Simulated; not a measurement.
# GaS (model structure): what the settings do to the optical spectrum, part 2 of 2

Settings are changed, step by step, from a base run on GaS (model structure). The cell was made here by substitution or stacking, whether or not such a phase is known.

DFT, PBE, plane-wave PAW, default files, scalar-relativistic, independent-particle optical response without local fields.

So far. Step 4 (Settings drawn wide): The strongest peak goes from 3.79 to 3.84 eV, at about the same cost. Step 5 (Functional PBEsol): The strongest peak goes from 3.79 to 3.77 eV, at about the same cost.

**7. Spin-orbit coupling (continued)**

Level of this step: DFT, PBE, plane-wave PAW, default files, with spin-orbit coupling, independent-particle optical response without local fields.

The absorbance of the free sheet has structure finer than the step of the table below, so its rows give means over 0.5 eV, whole bins alone (the curve runs from 0.3 to 20 eV). Peaks (eV: height): base run 3.80: 16.6, 4.85: 15.6, 5.40: 14.3, 7.40: 10.7, 8.40: 9.88, 8.90: 7.95; spin-orbit coupling 3.80: 16.6, 4.85: 15.5, 5.40: 14.2, 7.40: 10.7, 8.40: 9.71, 8.90: 7.96.

The runs together. Absorbance of the free sheet against photon energy; means over each step:

| photon energy (eV) | base run (%) | spin-orbit coupling (%) |
| --- | --- | --- |
| 1.0 | 2.17 | 2.17 |
| 1.5 | 0.957 | 0.956 |
| 2.0 | 0.573 | 0.573 |
| 2.5 | 1.75 | 1.75 |
| 3.0 | 6.57 | 6.58 |
| 3.5 | 13.4 | 13.4 |
| 4.0 | 11.2 | 11.2 |
| 4.5 | 7.67 | 7.70 |
| 5.0 | 12.9 | 12.9 |
| 5.5 | 12.7 | 12.6 |
| 6.0 | 10.3 | 10.2 |
| 6.5 | 8.27 | 8.25 |
| 7.0 | 8.02 | 8.02 |
| 7.5 | 9.64 | 9.61 |
| 8.0 | 8.05 | 8.05 |
| 8.5 | 7.47 | 7.47 |
| 9.0 | 7.20 | 7.21 |
| 9.5 | 6.68 | 6.68 |
| 10.0 | 6.02 | 6.03 |
| 10.5 | 3.87 | 3.87 |
| 11.0 | 3.34 | 3.34 |
| 11.5 | 2.93 | 2.93 |
| 12.0 | 2.98 | 2.99 |
| 12.5 | 2.67 | 2.68 |
| 13.0 | 2.38 | 2.39 |
| 13.5 | 2.13 | 2.13 |
| 14.0 | 2.59 | 2.59 |
| 14.5 | 2.05 | 2.05 |
| 15.0 | 2.07 | 2.09 |
| 15.5 | 1.84 | 1.82 |
| 16.0 | 1.57 | 1.55 |
| 16.5 | 1.29 | 1.30 |
| 17.0 | 1.31 | 1.47 |
| 17.5 | 2.13 | 1.94 |
| 18.0 | 1.89 | 2.02 |
| 18.5 | 2.62 | 2.44 |
| 19.0 | 2.02 | 2.13 |
| 19.5 | 2.00 | 1.94 |

The strongest peak hardly moves (3.795 to 3.796 eV), at 20 times the base run's time.

**8. Line width, 0.03 eV**

Only the lines' width or shape changes, not the transitions.

This step: DFT, PBE, plane-wave PAW, default files, scalar-relativistic, independent-particle optical response without local fields.

Contents of input.yaml:

```yaml
crystal:
  lattice:
    - [3.6511118079, 0.0, 0.0]
    - [0.0, 3.6505689379, 0.0]
    - [0.0, 0.0, 17.83]
  atoms:
    - { symbol: Ga, position: [0.0649956021, 0.0, 0.4367950515] }
    - { symbol: Ga, position: [0.5649956021, 0.5, 0.5632049485] }
    - { symbol: S, position: [0.5650043979, 0.5, 0.4206106888] }
    - { symbol: S, position: [0.0650043979, 0.0, 0.5793893112] }
kpoints:
  mp_grid: { grid: [10, 10, 1] }
scf:
  occupations: { method: fermi_dirac, width: 0.05 }
hamiltonian:
  xc: pbe
  pseudopotentials: { kind: paw }
output:
  optics:
    e_range: [0, 20]
    de: 0.05
    sigma: 0.03
    drude_damping: 0.1
    nscf_kmesh: { grid: [18, 18, 1] }
    bands: { spectra_wanted_up_to: 20 }
```

Command:

```console
$ dft run input.yaml --threads 4 --pin off --max-ram 8192MiB --backend cpu --events-out ev --progress --plain --runs-dir out
```

Numbers of over 12 decimals in the logs are rounded to 6 here.

Log:

```text
[...]
Crystal: 4 atoms, lattice volume = 237.650 Å³
Basis set: ecut = 420 eV, 4651 PW (Γ)
Bands: 23, of which v1, the nominal top of the filled ones, is band 19 counted from 1 (18 counted from 0)
[...]
k-points: 36 of 100
[...]
SCF 1 converged in 10 iterations: F = -9371.516676 eV  dr2 = 6.87e-13
[...]
SCF converged after 10 iterations
Free energy (F): -9371.516676 eV
[...]
Fermi energy:    -0.107433 eV
[...]
(head of the table of spectra)
# intraband_term = drude
# n_periodic_directions = 2
[...]
# eps1_interband_at_0_completed(xx yy zz) = 3.205132 3.204974 3.913259
# k_sum = mesh_cells
# eps2_relative_error = 0.0038
# drude_weight_relative_error = 0.0037
# eps1_interband_at_0_relative_error = 0.0037
# f_sum_interband_n_eff(xx yy zz) = 14.464416 14.465913 18.509424
# f_sum_interband_n_eff_momentum_only(xx yy zz) = 16.507394 16.509082 21.432432
# fermi_ev = -0.084020
# fermi_mp_grid = 18 18 1
# fermi_mp_shift = 0 0 0
# occupation_method = fermi_dirac
# smearing_width_ev = 5e-2
# drude_damping_ev = 1e-1
[...]
# drude_plasma_energy_ev(xx yy zz) = 4.854321 4.853454 0.000000
# f_sum_intraband_n_eff(xx yy zz) = 4.061434 4.059984 0.000000
# f_sum_n_eff(xx yy zz) = 18.525850 18.525897 18.509424 of n_electrons = 38.000000
```

The job ended after 61 s (4 threads of Intel Xeon Platinum 8488C (Sapphire Rapids), shared host; peak memory 3.1 GiB; 3.9 min of CPU time).

This step gave:

```
strongest absorbance peak                           : 3.805 eV
peak absorbance                                     : 16.77 %
bands summed                                        : 107
spectra valid up to                                 : 28.48 eV
program's estimate of the k-sum error in Im epsilon : 0.38 %
electrons in the f-sum                              : 18.53
```

The absorbance of the free sheet has structure finer than the step of the table below, so its rows give means over 0.5 eV, whole bins alone (the curve runs from 0.3 to 20 eV). Peaks (eV: height): base run 3.80: 16.6, 4.85: 15.6, 5.40: 14.3, 7.40: 10.7, 8.40: 9.88, 8.90: 7.95; line width, 0.03 eV 3.80: 16.8, 4.85: 15.9, 5.40: 14.5, 7.40: 11.0, 8.40: 10.5, 8.90: 8.17.

The runs together. Absorbance of the free sheet against photon energy; means over each step:

| photon energy (eV) | base run (%) | line width, 0.03 eV (%) |
| --- | --- | --- |
| 1.0 | 2.17 | 2.17 |
| 1.5 | 0.957 | 0.957 |
| 2.0 | 0.573 | 0.573 |
| 2.5 | 1.75 | 1.74 |
| 3.0 | 6.57 | 6.56 |
| 3.5 | 13.4 | 13.4 |
| 4.0 | 11.2 | 11.3 |
| 4.5 | 7.67 | 7.58 |
| 5.0 | 12.9 | 13.0 |
| 5.5 | 12.7 | 12.7 |
| 6.0 | 10.3 | 10.3 |
| 6.5 | 8.27 | 8.26 |
| 7.0 | 8.02 | 7.99 |
| 7.5 | 9.64 | 9.66 |
| 8.0 | 8.05 | 8.04 |
| 8.5 | 7.47 | 7.47 |
| 9.0 | 7.20 | 7.20 |
| 9.5 | 6.68 | 6.67 |
| 10.0 | 6.02 | 6.03 |
| 10.5 | 3.87 | 3.86 |
| 11.0 | 3.34 | 3.35 |
| 11.5 | 2.93 | 2.93 |
| 12.0 | 2.98 | 2.99 |
| 12.5 | 2.67 | 2.68 |
| 13.0 | 2.38 | 2.39 |
| 13.5 | 2.13 | 2.13 |
| 14.0 | 2.59 | 2.59 |
| 14.5 | 2.05 | 2.05 |
| 15.0 | 2.07 | 2.07 |
| 15.5 | 1.84 | 1.84 |
| 16.0 | 1.57 | 1.57 |
| 16.5 | 1.29 | 1.29 |
| 17.0 | 1.31 | 1.30 |
| 17.5 | 2.13 | 2.13 |
| 18.0 | 1.89 | 1.89 |
| 18.5 | 2.62 | 2.62 |
| 19.0 | 2.02 | 2.02 |
| 19.5 | 2.00 | 2.00 |

The strongest peak goes from 3.79 to 3.81 eV, at about the same cost.

**9. Cost and result**

Missteps, static runs and runs along another axis are left out of this table.

Times are for 4 threads of Intel Xeon Platinum 8488C (Sapphire Rapids), shared host. The runs compared:

| no. | run | strongest absorbance peak (eV) | time | memory (GiB) |
| --- | --- | --- | --- | --- |
| 1 | spectrum | 3.795 | 60 s | 3.1 |
| 2 | settings drawn wide | 3.844 | 60 s | 3.1 |
| 3 | functional PBEsol | 3.770 | 61 s | 3.1 |
| 4 | spin-orbit coupling | 3.796 | 21 min | 5.8 |
| 5 | line width, 0.03 eV | 3.805 | 61 s | 3.1 |

**10. Summary of results**

| Item | Value |
| --- | --- |
| strongest absorbance peak | 3.79 eV |
| peak absorbance | 16.6 % |

What this shows: In the base run the highest peak of the absorbance, the carriers’ rise at the lowest energies apart, is 16.6 % of normally incident light, at 3.79 eV (E ∥ x, up to 20 eV). The carriers' damping of 0.1 eV is typed, not computed; it shapes the response at the lowest energies. In the base run the cell is 17.8 Å high, and the in-plane polarisability is (ε − 1) times that height over 4π; a run in another cell uses its own height. The Fermi-Dirac width of 0.05 eV acts as an electron temperature of 580 K in the carriers' term.

[Logs are printed without paths, hosts, clocks, repeated set-up lines and the standing remarks that a program may print on its own settings, such as how far it seeks lower states.]

[Hosts, paths, dates, database ids (printed as entryN), source tags and the programs' standing remarks are cut or masked in the printed files.]
